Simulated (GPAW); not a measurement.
# MgS (Niningerite): what the settings do to the optical spectrum, part 2 of 2

Settings are changed, step by step, from a base run on MgS (Niningerite).

GPAW 26.7.0; DFT, LDA, plane-wave PAW (GPAW data sets), scalar-relativistic, RPA, optical limit.

So far, electronic dielectric constant ε∞, mean over x, y and z (by symmetry where fewer were run): step 4 (dielectric function, RPA) 5.22.

### 8. Broadening, 0.02 eV

The broadening is typed; it stands in for lifetimes and for the finite mesh, and it sets peak heights.

This step: DFT, LDA, plane-wave PAW (GPAW data sets), scalar-relativistic, RPA, optical limit (GPAW 26.7.0).

File df.py:

```python
from gpaw.response.df import DielectricFunction

df = DielectricFunction('full.gpw', frequencies={'type': 'nonlinear', 'domega0': 0.03, 'omega2': 8},
                        ecut=80,
                        eta=0.02,
                        nbands=28,
                        txt='df.txt')
for direction in ['x']:
    df.get_dielectric_function(xc='RPA', direction=direction, filename=f'df_{direction}.csv')
```

On the command line:

```bash
$ OMP_NUM_THREADS=1 python df.py
```

Numbers of over 12 decimals in the logs are rounded to 6 here.

What it wrote:

```text
Using integrator: PointIntegrator
NonLinearFrequencyDescriptor(from 0.000 to 109.149 eV, 548 points)
Nonperiodic BCs:  [False False False]
Using integrator: PointIntegrator
NonLinearFrequencyDescriptor(from 0.000 to 109.149 eV, 548 points)
Nonperiodic BCs:  [False False False]

Calculating chi0 body with:
    Ground state adapter containing:
    Number of spins: 1
    Number of kpoints: 2197
    Number of irreducible kpoints: 84
    Number of completely occupied states: 8
    Number of partially occupied states: 8

    Linear response parametrization:
    q_c: [0.0, 0.0, 0.0]
[...]
Calculating chi0 optical extensions with:
    Ground state adapter containing:
    Number of spins: 1
    Number of kpoints: 2197
    Number of irreducible kpoints: 84
    Number of completely occupied states: 8
    Number of partially occupied states: 8

    Linear response parametrization:
    Number of frequency points: 548
    Planewave cutoff: 80.0
    Number of bands: 28
    Number of planewaves: 59
    Broadening (eta): 0.02
Integrating chi0 head and wings.

Symmetries of q_c:
    Direct symmetries (Uq -> q): 48
    Indirect symmetries (TUq -> q): 0
In total 48 allowed symmetries.

84 groups of equivalent kpoints. 96.176604% reduction.

Integral kind: spectral function wings
```

Elapsed: 8.9 s, on 1 thread of Arm Neoverse V1, shared host; peak memory 0.28 GiB.

Numbers from this step:

- electronic dielectric constant ε∞, mean over x, y and z (by symmetry where fewer were run): 5.220
- centre of weight of the strongest loss peak in the window: 17.41 eV

The sum runs over mesh points 0.16 Å⁻¹ apart with no interpolation, so peaks are partly noise of the mesh and static values carry its error.

The Im ε has structure finer than the step of the table below, so its rows give means over 1 eV, whole bins alone (the curve runs from 0 to 19.9 eV). Peaks (eV: height): base run 6.0: 15.4, 8.2: 7.34; broadening, 0.02 eV 5.1: 11.5, 5.4: 13.5, 5.6: 15.8, 6.0: 21.7, 6.6: 12.1, 8.2: 8.89, 8.6: 6.24.

The runs together. Table of Im ε by photon energy; means over each step:

| photon energy (eV) | base run | broadening, 0.02 eV |
| --- | --- | --- |
| 1 | 0.0222 | 0.00443 |
| 2 | 0.0552 | 0.0111 |
| 3 | 0.167 | 0.0645 |
| 4 | 1.12 | 0.905 |
| 5 | 6.12 | 6.13 |
| 6 | 11.0 | 11.6 |
| 7 | 6.29 | 6.38 |
| 8 | 6.27 | 6.48 |
| 9 | 4.05 | 3.94 |
| 10 | 3.08 | 3.08 |
| 11 | 2.38 | 2.40 |
| 12 | 1.66 | 1.62 |
| 13 | 1.37 | 1.39 |
| 14 | 0.806 | 0.758 |
| 15 | 0.540 | 0.509 |
| 16 | 0.442 | 0.428 |
| 17 | 0.345 | 0.330 |
| 18 | 0.316 | 0.310 |
| 19 | 0.288 | 0.278 |

ε∞ stays at 5.22 and the centre of weight of the strongest loss peak goes from 17.5 to 17.4 eV, at about the same cost with the bands' step included (this step alone took 8.9 s, against 8.8 s).

### 9. Coarser mesh, 8×8×8

A change of the response mesh tests the sum over the zone.

This step: DFT, LDA, plane-wave PAW (GPAW data sets), scalar-relativistic, bands at fixed density (GPAW 26.7.0).

File nscf.py:

```python
from ase.dft.bandgap import bandgap
from gpaw import GPAW, FermiDirac

calc = GPAW('gs.gpw').fixed_density(kpts={'size': (8, 8, 8), 'gamma': True}, nbands=34, convergence={'bands': 28},
                                    occupations=FermiDirac(0.001), txt='nscf.txt')
print('gap (eV)', bandgap(calc, output=None)[0])
print('direct gap (eV)', bandgap(calc, direct=True, output=None)[0])
print('top band over the Fermi level (eV)', min(calc.get_eigenvalues(kpt=k)[27] for k in range(len(calc.get_ibz_k_points()))) - calc.get_fermi_level())
calc.write('full.gpw', mode='all')
```

On the command line:

```bash
$ OMP_NUM_THREADS=1 python nscf.py
```

What it wrote:

```text
Diagonalizing LCAO Hamiltonian
Converting LCAO to pw mode
convergence criteria:
- Maximum integral of absolute [eigenst]ate change: 4e-08 eV^2 / valence electron
maximum number of iterations: 150

SCF iterations
|iter     |      energy | eigst |  dens |
|iter:   1||             | +3.11 |       |
|iter:   2||             | +1.46 |       |
|iter:   3||             | -0.38 |       |
[...]
|iter:   7||             | -6.22 |       |
|iter:   8||             | -7.20 |       |
|iter:   9||             | -7.78c|       |
SCF steps: 9
  __  _  _
 | _ |_)|_||  |
 |__||  | ||/\| - 26.7.0

Versions:
  Python: 3.12.14
  ASE:    3.29.0
  Numpy:  2.5.5
  Scipy:  1.18.1
  Libxc:  7.0.0

Input parameters:
  mode=PW(ecut=400.0),
  convergence={'bands': 28},
  gpts=array([18, 18, 18]),
  kpts=MonkhorstPack(size=(8, 8, 8), gamma=True),
  maxiter=150,
  nbands=34,
  occupations=Occupations(name='fermi-dirac', width=0.001, fixmagmom=False),
  parallel={},
  xc=XC(name='LDA')

--- standard output ---
gap (eV) 2.565554
direct gap (eV) 3.487102
top band over the Fermi level (eV) 28.602202
```

Run time: 15 s. Hardware: 1 thread; peak memory 0.14 GiB.

Numbers from this step:

- gap on the k-mesh: 2.566 eV

Against step 3 (now k-mesh 8×8×8), the gap on the k-mesh goes from 2.63 to 2.57 eV.

### 10. Dielectric function on the coarser mesh, 8×8×8

The spectrum is a sum over the zone, so the mesh is the first thing to converge.

This step: DFT, LDA, plane-wave PAW (GPAW data sets), scalar-relativistic, RPA, optical limit (GPAW 26.7.0).

df.py, as its differences from that of step 8:

```diff
@@ -4,3 +4,3 @@
                         ecut=80,
-                        eta=0.02,
+                        eta=0.1,
                         nbands=28,
```

On the command line:

```bash
$ OMP_NUM_THREADS=1 python df.py
```

What it wrote:

```text
Using integrator: PointIntegrator
NonLinearFrequencyDescriptor(from 0.000 to 109.149 eV, 548 points)
Nonperiodic BCs:  [False False False]
Using integrator: PointIntegrator
NonLinearFrequencyDescriptor(from 0.000 to 109.149 eV, 548 points)
Nonperiodic BCs:  [False False False]

Calculating chi0 body with:
    Ground state adapter containing:
    Number of spins: 1
    Number of kpoints: 512
    Number of irreducible kpoints: 29
    Number of completely occupied states: 8
    Number of partially occupied states: 8

    Linear response parametrization:
    q_c: [0.0, 0.0, 0.0]
[...]
Calculating chi0 optical extensions with:
    Ground state adapter containing:
    Number of spins: 1
    Number of kpoints: 512
    Number of irreducible kpoints: 29
    Number of completely occupied states: 8
    Number of partially occupied states: 8

    Linear response parametrization:
    Number of frequency points: 548
    Planewave cutoff: 80.0
    Number of bands: 28
    Number of planewaves: 59
    Broadening (eta): 0.1
Integrating chi0 head and wings.

Symmetries of q_c:
    Direct symmetries (Uq -> q): 48
    Indirect symmetries (TUq -> q): 0
In total 48 allowed symmetries.

29 groups of equivalent kpoints. 94.3359375% reduction.

Integral kind: spectral function wings
```

Elapsed: 4.9 s, on 1 thread; peak memory 0.28 GiB.

Read-outs, printed or worked out from the files:

- electronic dielectric constant ε∞, mean over x, y and z (by symmetry where fewer were run): 5.262

The sum runs over mesh points 0.26 Å⁻¹ apart with no interpolation, so peaks are partly noise of the mesh and static values carry its error.

The Im ε has structure finer than the step of the table below, so its rows give means over 0.5 eV, whole bins alone (the curve runs from 0 to 19.9 eV). Peaks (eV: height): base run 6.02: 15.4, 8.21: 7.34; dielectric function on the coarser mesh, 8×8×8 5.08: 8.86, 5.87: 17.9, 7.27: 8.68.

The runs together. Im ε against photon energy; means over each step:

| photon energy (eV) | base run | dielectric function on the coarser mesh, 8×8×8 |
| --- | --- | --- |
| 0.5 | 0.0104 | 0.0108 |
| 1.0 | 0.0219 | 0.0227 |
| 1.5 | 0.0357 | 0.0373 |
| 2.0 | 0.0541 | 0.0571 |
| 2.5 | 0.0821 | 0.0890 |
| 3.0 | 0.138 | 0.171 |
| 3.5 | 0.362 | 0.634 |
| 4.0 | 1.06 | 0.783 |
| 4.5 | 2.51 | 3.48 |
| 5.0 | 5.93 | 6.70 |
| 5.5 | 10.2 | 8.50 |
| 6.0 | 12.7 | 12.8 |
| 6.5 | 7.84 | 6.91 |
| 7.0 | 5.78 | 5.30 |
| 7.5 | 5.43 | 8.10 |
| 8.0 | 6.68 | 6.54 |
| 8.5 | 5.67 | 4.94 |
| 9.0 | 3.95 | 4.08 |
| 9.5 | 3.46 | 2.81 |
| 10.0 | 3.07 | 3.17 |
| 10.5 | 2.58 | 2.35 |
| 11.0 | 2.39 | 2.99 |
| 11.5 | 2.02 | 2.28 |
| 12.0 | 1.63 | 1.27 |
| 12.5 | 1.55 | 1.45 |
| 13.0 | 1.37 | 1.30 |
| 13.5 | 0.984 | 1.25 |
| 14.0 | 0.795 | 0.794 |
| 14.5 | 0.760 | 0.550 |
| 15.0 | 0.492 | 0.505 |
| 15.5 | 0.482 | 0.432 |
| 16.0 | 0.412 | 0.463 |
| 16.5 | 0.455 | 0.583 |
| 17.0 | 0.323 | 0.330 |
| 17.5 | 0.287 | 0.306 |
| 18.0 | 0.314 | 0.211 |
| 18.5 | 0.330 | 0.263 |
| 19.0 | 0.275 | 0.285 |
| 19.5 | 0.285 | 0.353 |

ε∞ goes from 5.22 to 5.26, in 42 % of the base run's time with the bands' step included (this step alone took 4.9 s, against 8.8 s).

### 11. The ladder

Times include the step that made the bands; memory is that of the last step alone.

Times are for 1 thread of Arm Neoverse V1, shared host. The series side by side:

| no. | run | electronic dielectric constant ε∞, mean over x, y and z (by symmetry where fewer were run) | time | memory (GiB) |
| --- | --- | --- | --- | --- |
| 1 | dielectric function, RPA | 5.219 | 48 s | 0.28 |
| 2 | scissors of 1.5 eV | 4.492 | 48 s | 0.28 |
| 3 | ALDA kernel | 5.551 | 49 s | 0.51 |
| 4 | bootstrap kernel with scissors of 1 eV | 5.402 | 48 s | 0.28 |
| 5 | broadening, 0.02 eV (k not converged) | 5.220 | 48 s | 0.28 |
| 6 | dielectric function on the coarser mesh, 8×8×8 (k not converged) | 5.262 | 20 s | 0.28 |

### 12. Results

| Quantity | Value |
| --- | --- |
| electronic dielectric constant ε∞, mean over x, y and z (by symmetry where fewer were run) (RPA) | 5.22 |
| main peak of Im epsilon, first axis | 6.00 eV |
| centre of weight of the strongest loss peak in the window, first axis | 17.5 eV |

In words: ε∞ moves most in “scissors of 1.5 eV” (-14 %), “ALDA kernel” (+6 %) and “bootstrap kernel with scissors of 1 eV” (+4 %). It changes by under 1 % in “dielectric function on the coarser mesh, 8×8×8” and “broadening, 0.02 eV”. On the mesh the gap is 2.63 eV and the least direct gap 3.49 eV, so on this mesh the band edges lie at different points. Across the runs of step 11 the electronic dielectric constant ε∞, mean over x, y and z (by symmetry where fewer were run) runs from 4.49 (scissors of 1.5 eV) to 5.55 (ALDA kernel), while the wall time spans a factor of 2.5. In the base spectrum excitons and phonon-assisted transitions are missing; LDA gaps are as a rule too small, which pulls the onset down and ε∞ up. Long-range and bootstrap kernels model the attraction of electron and hole only roughly. The sum runs over mesh points, so small or evenly spaced maxima can still be ripples of the mesh.

[Machine, clock and banner lines and Python warnings are left out of the logs.]

[Logs are printed without paths, hosts, clocks, repeated set-up lines and the standing remarks that a program may print on its own settings, such as how far it seeks lower states.]

[Hosts, paths, dates, database ids (printed as entryN), source tags and the programs' standing remarks are cut or masked in the printed files.]
